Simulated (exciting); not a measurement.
# O K-edge absorption of Cu2O (Cuprite), all-electron BSE, part 3 of 3

Aim: the O K absorption edge of Cu2O (Cuprite) with the electron–hole interaction treated explicitly, and what each term of the kernel does.

exciting sodium; X-ray absorption, core-level Bethe-Salpeter equation, exchange and statically screened direct term, Tamm-Dancoff, all-electron LAPW+lo LDA.

So far. Step 6 (Exchange alone): Maxima (height): 2.4 eV (0.57), 7.2 eV (0.24), 12.1 eV (0.39) and 18.5 eV (0.18). The spectrum differs from the independent-particle run by 3 % r.m.s. Step 7 (A changed run): Wall time by task: writepmatxs 8.8 s, scrcoulint 2.1 min, exccoulint 50 s, bse 0.82 s.

The database entry behind the starting cell differs from later determinations by our own check (0.1 to 0.3 % short, probably kX units), so it need not match the best structure at ambient conditions.

## Step 7: A changed run (continued)

The input has a fault: far too few conduction bands in the BSE. Against the singlet run the r.m.s. difference is 66 %. The highest maximum lies at 0.9 eV (0.58), against 0.8 eV (1.00). Transitions to the missing bands are absent and can't mix into the lines that are left.

```csv
E (eV),first run,this run
-3.0,0.03,0.01
-2.0,0.04,0.02
-1.0,0.10,0.05
0.0,0.42,0.21
1.0,0.96,0.57
2.0,0.53,0.34
3.0,0.31,0.12
4.0,0.25,0.03
5.0,0.19,0.02
6.0,0.20,0.01
7.0,0.22,0.01
8.0,0.18,0.00
9.0,0.18,0.00
10.0,0.28,0.00
11.0,0.35,0.00
12.0,0.32,0.00
13.0,0.24,0.00
14.0,0.20,0.00
15.0,0.18,0.00
16.0,0.14,0.00
17.0,0.11,0.00
18.0,0.12,0.00
19.0,0.11,0.00
```

## Step 8: Coarser mesh

Changed against the first singlet run: k mesh from 4×4×4 to 2×2×2.

input.xml reads:

```
<input>
  <title>Cu2O</title>
  <structure speciespath="." autormt="false" epslat="1.0e-5">
    <crystal>
      <basevect>8.0502332894 0.0000000000 0.0000000000</basevect>
      <basevect>0.0000000000 8.0502332894 0.0000000000</basevect>
      <basevect>0.0000000000 0.0000000000 8.0502332894</basevect>
    </crystal>
    <species speciesfile="Cu.xml" rmt="1.960">
      <atom coord="0.7500000000 0.2500000000 0.7500000000"/>
      <atom coord="0.7500000000 0.7500000000 0.2500000000"/>
      <atom coord="0.2500000000 0.7500000000 0.7500000000"/>
      <atom coord="0.2500000000 0.2500000000 0.2500000000"/>
    </species>
    <species speciesfile="O.xml" rmt="1.421">
      <atom coord="0.5000000000 0.5000000000 0.5000000000"/>
      <atom coord="0.0000000000 0.0000000000 0.0000000000"/>
    </species>
  </structure>
  <groundstate do="skip" xctype="LDA_PW" ngridk="4 4 4" rgkmax="7" gmaxvr="14" nempty="8" swidth="0.001" maxscl="100" epsengy="1e-5"/>
  <xs xstype="BSE" ngridk="2 2 2" ngridq="2 2 2" vkloff="0.097 0.273 0.493" rgkmax="7" nempty="32" gqmax="3" lmaxapwwf="5" lmaxemat="2" broad="0.01654" tevout="true">
    <energywindow intv="18.077 19.694" points="439"/>
    <screening screentype="full" nempty="54"/>
    <BSE xas="true" xasspecies="2" xasatom="1" xasedge="K" bsetype="singlet" nstlxas="1 28"/>
    <qpointset>
      <qpoint>0 0 0</qpoint>
    </qpointset>
    <plan>
      <doonly task="xsgeneigvec"/>
      <doonly task="writepmatxs"/>
      <doonly task="scrgeneigvec"/>
      <doonly task="scrwritepmat"/>
      <doonly task="screen"/>
      <doonly task="scrcoulint"/>
      <doonly task="exccoulint"/>
    </plan>
  </xs>
</input>
```

input.xml for the last start (plan only) reads:

```
  <plan>
    <doonly task="bse"/>
  </plan>
```

On the command line:

```console
OMP_NUM_THREADS=1 mpirun -n 4 exciting
OMP_NUM_THREADS=4 exciting
```

Numbers of over 12 decimals in the logs are rounded to 6 here.

Log:

```text
| EXCITING SODIUM started for task xsgeneigvec ( 301)                          =
One-shot GS runs for BSE calculations
One-shot GS runs for k+qmt/2 grids
Info(xsgeneigvec): Generating eigenvectors for Q-point      1
Info(xsgeneigvec): Generation of eigenvectors finished
| EXCITING SODIUM started for task writepmatxs ( 320)                          =
Info(writepmatxs): Momentum matrix elements finished
| EXCITING SODIUM started for task scrgeneigvec ( 401)                         =
One-shot GS runs for BSE calculations
One-shot GS runs for k+qmt/2 grids
[...]
Info(setup_bse_block): Setting up RR part of hamiltonian
Info(setup_bse_block): Singlet spin state
Info(bse): Diagonalizing RR Hamiltonian (TDA)
Info(bse): Invoking Lapack routine ZHEEVR
       448 eigen solutions found in the interval:
         i1=       1 i2=     448
Info(bse): Writing excition energies and oscillator strengths to text file.
Info(makespectrum_dist): Making spectrum using formula for coupling with time reversed AR basis.
Info(makespectrum_dist): Using formalism for vanishing momentum transfer.
Info(writederived): Writing quantities derived from the macroscopic dielectric function.
Info(bselauncher): Spectrum finished for iqmt=  1
Info(bselauncher): All done for BSE type singlet
```

Wall time 1.9 min (4 MPI ranks of Arm Neoverse V1, shared host).

These settings are cheaper. The spectrum differs from the singlet run by 9 % r.m.s. The highest maximum lies at 0.8 eV (0.95), against 0.8 eV (1.00). The first bright state moves from -0.04 to -0.08 eV. The lowest bare transition of this run lies at 0.66 eV, against 0.18. A coarse mesh samples few band energies, and it inflates the long-range part of the attraction.

```csv
E (eV),first run,this run
-3.0,0.03,0.03
-2.0,0.04,0.05
-1.0,0.10,0.11
0.0,0.42,0.49
1.0,0.96,0.92
2.0,0.53,0.52
3.0,0.31,0.28
4.0,0.25,0.28
5.0,0.19,0.19
6.0,0.20,0.18
7.0,0.22,0.18
8.0,0.18,0.21
9.0,0.18,0.16
10.0,0.28,0.26
11.0,0.35,0.43
12.0,0.32,0.28
13.0,0.24,0.22
14.0,0.20,0.19
15.0,0.18,0.14
16.0,0.14,0.16
17.0,0.11,0.12
18.0,0.12,0.13
19.0,0.11,0.11
```

## Step 9: The levels of theory side by side

```
  level  curve passes 0.15 (eV)  highest maximum (eV)  its height
     IP                     0.6                   2.3        0.59
    RPA                     0.7                   2.4        0.57
singlet                    -0.6                   0.8        1.00
```

```csv
E (eV),IP,RPA,singlet
-3.0,0.01,0.01,0.03
-2.0,0.02,0.02,0.04
-1.0,0.03,0.03,0.10
0.0,0.07,0.07,0.42
1.0,0.25,0.23,0.96
2.0,0.55,0.52,0.53
3.0,0.54,0.53,0.31
4.0,0.33,0.33,0.25
5.0,0.24,0.24,0.19
6.0,0.19,0.19,0.20
7.0,0.23,0.23,0.22
8.0,0.21,0.21,0.18
9.0,0.16,0.16,0.18
10.0,0.19,0.19,0.28
11.0,0.26,0.26,0.35
12.0,0.39,0.39,0.32
13.0,0.37,0.37,0.24
14.0,0.31,0.31,0.20
15.0,0.29,0.30,0.18
16.0,0.23,0.24,0.14
17.0,0.18,0.19,0.11
18.0,0.17,0.17,0.12
19.0,0.16,0.17,0.11
```

## Step 10: Summary of results

```yaml
absorber_and_edge: O K, atom 5
surroundings: 4 Cu at 1.84 Å (tetrahedral, site symmetry -43m)
first_bright_state: -0.04 eV from the Kohn–Sham onset, on this mesh
highest_maximum: 0.8 eV
cost_of_the_bse_run: 24 min on 4 MPI ranks of Arm Neoverse V1, shared host; the last task ran on as many threads
```

**Reading.** Is a core exciton bound? Undecided on this mesh: the first bright state (over 5 % of the brightest) lies at -0.04 eV from the Kohn–Sham onset and at -0.22 eV from the lowest bare transition of its own mesh; weaker or dark states reach down to -0.18 eV. Exchange alone changes the independent-particle spectrum by 3 % r.m.s. With 64 k points the binding energies are rough, and fine structure above the first lines is partly noise of the mesh. The kernel cutoff is low for a compact core orbital, so the effect of exchange is a lower bound. The zero comes from the unshifted 4×4×4 ground-state mesh; it is exact only where the band minimum lies on that mesh. The Kohn–Sham onset, 504 eV, is no photon energy: the scale needs a rigid shift. Bands and screening come from semilocal DFT, whose small gap overscreens. Vibrations and energy-dependent lifetimes are left out. The structure is a published determination, not relaxed.

[Banner, clock and machine lines of the logs are left out without a mark of their own.]

[Logs are printed without paths, hosts, clocks, repeated set-up lines and the standing remarks that a program may print on its own settings, such as how far it seeks lower states.]

[Hosts, paths, dates, database ids (printed as entryN), source tags and the programs' standing remarks are cut or masked in the printed files.]
